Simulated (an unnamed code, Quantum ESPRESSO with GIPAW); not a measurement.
# 1H and 23Na NMR of NaOH, calculated, part 2 of 2

What would the 1H NMR spectrum of NaOH look like, and which site gives which line?

Quantum ESPRESSO with GIPAW; PBEsol.

So far. Step 3 (GIPAW: job nmr): In this run the largest span is that of O (site symmetry m), with principal values 222.9, 240.2 and 275.1 ppm. On O the most shielded direction lies along its short bond to H. On H the most shielded direction lies along its short bond to O.

## Step 4: Quadrupolar couplings

Level of this step: DFT, PBEsol, plane-wave PAW, default files, scalar-relativistic, field gradients (unnamed code).

2H, 23Na and 17O have a quadrupole moment, which couples to the field gradient and broadens the lines. The gradient is a property of the ground-state density and needs no response; it is taken from a second code that counts the whole PAW charge. C_Q = eQV_zz/h, with Q = 0.00285783 barn for 2H, 0.104 barn for 23Na, -0.02558 barn for 17O.

This step: DFT, PBEsol, plane-wave PAW, default files (PAW set soft_2), scalar-relativistic, field gradients (unnamed code), on the same atoms.

Input file input.yaml:

```yaml
crystal:
  lattice:
    - [3.12594678, 0.0, 0.0]
    - [0.0, 5.86711262, 0.0]
    - [0.0, 0.0, 6.10433792]
  atoms:
    - { symbol: Na, position: [0.8410758043, 0.25, 0.5] }
    - { symbol: Na, position: [0.1589241957, 0.75, 0.0] }
    - { symbol: Na, position: [0.1589241957, 0.75, 0.5] }
    - { symbol: Na, position: [0.8410758043, 0.25, 0.0] }
    - { symbol: O, position: [0.7051259958, 0.927564187, 0.25] }
    - { symbol: O, position: [0.2948740042, 0.072435813, 0.75] }
    - { symbol: O, position: [0.7051259958, 0.572435813, 0.75] }
    - { symbol: O, position: [0.2948740042, 0.427564187, 0.25] }
    - { symbol: H, position: [0.4473053782, 0.0226856945, 0.25] }
    - { symbol: H, position: [0.5526946218, 0.9773143055, 0.75] }
    - { symbol: H, position: [0.4473053782, 0.4773143055, 0.75] }
    - { symbol: H, position: [0.5526946218, 0.5226856945, 0.25] }
kpoints:
  mp_grid: { grid: [6, 3, 3] }
scf:
  occupations: { method: fixed }
hamiltonian:
  xc: pbesol
  pseudopotentials: { kind: paw, frozen_core: stored }
output:
  forces: false
  stress: false
  efg:
    quadrupole_moments_barn: { Na: 0.104, O: -0.02558, H: 0.00285783 }
```

The run is started by

```bash
$ dft run input.yaml --threads 4 --pin off --max-ram 8192MiB --backend cpu --events-out ev --progress --plain --runs-dir out
```

Output:

```text
[... set-up, SCF cycles and energies left out ...]
--- PAW observables at the nuclei: V_zz in 10²¹ V/m², potentials from the cell's mean, atoms counted from 1 ---
  atom   1  Na V_zz =    -0.294899   η = 0.2882   by run symmetry: allowed   C_q = -0.7416 MHz
  atom   2  Na V_zz =    -0.294899   η = 0.2882   by run symmetry: allowed   C_q = -0.7416 MHz
  atom   3  Na V_zz =    -0.294899   η = 0.2882   by run symmetry: allowed   C_q = -0.7416 MHz
  atom   4  Na V_zz =    -0.294899   η = 0.2882   by run symmetry: allowed   C_q = -0.7416 MHz
  atom   5  O  V_zz =   +13.297755   η = 0.0277   by run symmetry: allowed   C_q = -8.2249 MHz
  atom   6  O  V_zz =   +13.297755   η = 0.0277   by run symmetry: allowed   C_q = -8.2249 MHz
  atom   7  O  V_zz =   +13.297755   η = 0.0277   by run symmetry: allowed   C_q = -8.2249 MHz
  atom   8  O  V_zz =   +13.297755   η = 0.0277   by run symmetry: allowed   C_q = -8.2249 MHz
  atom   9  H  V_zz =    +4.010964   η = 0.0095   by run symmetry: allowed   C_q = +0.2772 MHz
  atom  10  H  V_zz =    +4.010964   η = 0.0095   by run symmetry: allowed   C_q = +0.2772 MHz
  atom  11  H  V_zz =    +4.010964   η = 0.0095   by run symmetry: allowed   C_q = +0.2772 MHz
  atom  12  H  V_zz =    +4.010964   η = 0.0095   by run symmetry: allowed   C_q = +0.2772 MHz
[the lines on potentials at the nuclei are left out]
```

Wall time 1.2 s (4 threads of Arm Neoverse V2, shared host); peak memory 0.4 GiB.

Among nuclei of half-integer spin the second-order effect is largest for 17O on O (spin 5/2, C_Q -8.22 MHz): at 9.4 T it moves the centre of gravity of the MAS line by -138 ppm from δ_iso, and by a quarter of that at twice the field, by δ_Q = −(3/40)(C_Q/ν0)²(1 + η²/3)[I(I+1) − 3/4]/[I²(2I−1)²] × 10⁶ ppm with ν0 = 54.3 MHz.

## Step 5: From shieldings to shifts

Spectra are read against a reference compound, and shifts rise as shieldings fall. A slope other than one corrects for the functional's tendency to overstate or understate differences of shielding. For ¹H and ⁷Li, with little paramagnetic shielding, slope and scatter come mostly from geometry, vibration and the shape term.

To turn shieldings into shifts, lines fitted to measured solids are used. 1H: δ = (29.97 − σ) / 1.233, zero at TMS, fitted to 10 measured values, from Ca(BH4)2, Ca(OH)2, CsH2PO4, LiBH4, LiH, MgH2, NaH and NH4H2PO4, with a scatter of 0.56 ppm r.m.s. (this compound left out), with σ taken with the shape term of a sphere (8.2 ppm here). Kinds of site that fitted badly were split off after the misses were seen, so the scatter is that of the points kept.

Covalently bonded atoms count as neighbours within 1.18 times the sum of their radii. Otherwise a cation's neighbours lie within 1.2 times its shortest bond (1.3 for large cations, each anion's radius taken off where they differ), and an anion's are the cations that count it.

```csv
site,atom no.,atoms in cell,surroundings,bonds (Å),δ_iso (ppm),C_Q (MHz),η_Q
Na,1,4,NaO6,2.33 to 2.52,-,-0.74,0.29
O,5,4,hydroxyl; 7 neighbours,0.98 to 2.52,-,-8.22,0.03
H,9,4,"bound to O, H bond to O at 2.39 Å",0.980,-0.44,0.277,0.01
```

Simulated spectrum, 1H MAS at 100 kHz, 23.5 T (1000.6 MHz), lines broadened by 0.5 ppm; rigid lattice, with dipolar and J couplings left out: a single narrow line at -0.44 ppm.

Simulated spectrum: 17O fast MAS, 20 T (115.5 MHz), central transition to second order, lines broadened by 1.5 ppm; the axis counts ppm from the isotropic position of O, as −Δσ; rigid lattice, with dipolar and J couplings and satellite transitions left out.

(offset (ppm), intensity): (-1.6, 0.00), (-4.2, 0.00), (-6.8, 0.01), (-9.4, 0.10), (-11.6, 1.00), (-11.8, 0.98), (-14.3, 0.52), (-16.9, 0.40), (-19.3, 0.35), (-21.9, 0.32), (-24.4, 0.30), (-26.8, 0.29), (-29.4, 0.28), (-32.0, 0.28), (-34.6, 0.28), (-36.9, 0.29), (-39.5, 0.32), (-42.1, 0.36), (-44.5, 0.45), (-47.0, 0.77), (-49.6, 0.08), (-52.0, 0.06), (-54.6, 0.05), (-57.2, 0.05), (-59.7, 0.04), (-62.1, 0.04), (-64.7, 0.04), (-67.3, 0.04), (-69.6, 0.04), (-72.2, 0.04), (-74.8, 0.04), (-77.2, 0.00), (-79.8, 0.00), (-82.3, 0.00), (-84.7, 0.00)

Most prominent maxima (ppm: height): -11.6: 1.00, -47.0: 0.77.

## Step 6: What the settings change

Each row names what was changed: another mesh tests the sampling of the zone.

Changes of σ_iso (ppm) against the run above (PBEsol, cutoffs 75 and 450 Ry, mesh 6×3×3).

```csv
run,f-sum miss,Na,O,H
mesh 8×4×4,0.0071,-0.2,-1.9,-0.00
```

## Step 7: Summary of results

```json
{
  "1H shift": "-0.44 ppm",
  "2H size of C_Q": "0.277 MHz",
  "23Na shielding without shape term": "512.4 ppm",
  "23Na size of C_Q": "0.74 MHz",
  "17O shielding without shape term": "246.1 ppm",
  "17O size of C_Q": "8.22 MHz"
}
```

What this shows: 1H has one site (bound to O, H bond to O at 2.39 Å), with isotropic shift -0.44 ppm. Going to mesh 8×4×4 changes no isotropic shielding by more than 2 ppm, a first measure of the error left in that respect. A higher cutoff was not carried through on these files. Hydrogen's values are less sure: spans of ¹H carry errors of some ppm on PAW files, the bulk susceptibility matters on its narrow scale, and it is treated as a fixed classical nucleus at 0 K. In PBE checks against another PAW code, field gradients made this way came out (cores as stored) 4 to 9 % larger on O (three silicas and corundum) and 6 % smaller on Al (corundum alone). This build of gipaw.x prints that it is not audited and that its numbers are no references by themselves. It also reports spline_ps as false although the input sets it; why was not traced. The field gradients use PAW files made for PBE.

[Banner, clock, file and message-heading lines were taken out of the pw.x and gipaw.x logs.]

[Logs are printed without paths, hosts, clocks, repeated set-up lines and the standing remarks that a program may print on its own settings, such as how far it seeks lower states.]

[Hosts, paths, dates, database ids (printed as entryN), source tags and the programs' standing remarks are cut or masked in the printed files.]

[Where no reference line passes its bar on scatter, no shift is given, so a measured shift of this compound may stand uncompared.]

[This study's Quantum ESPRESSO runs used a patched development version (8.0dev).]
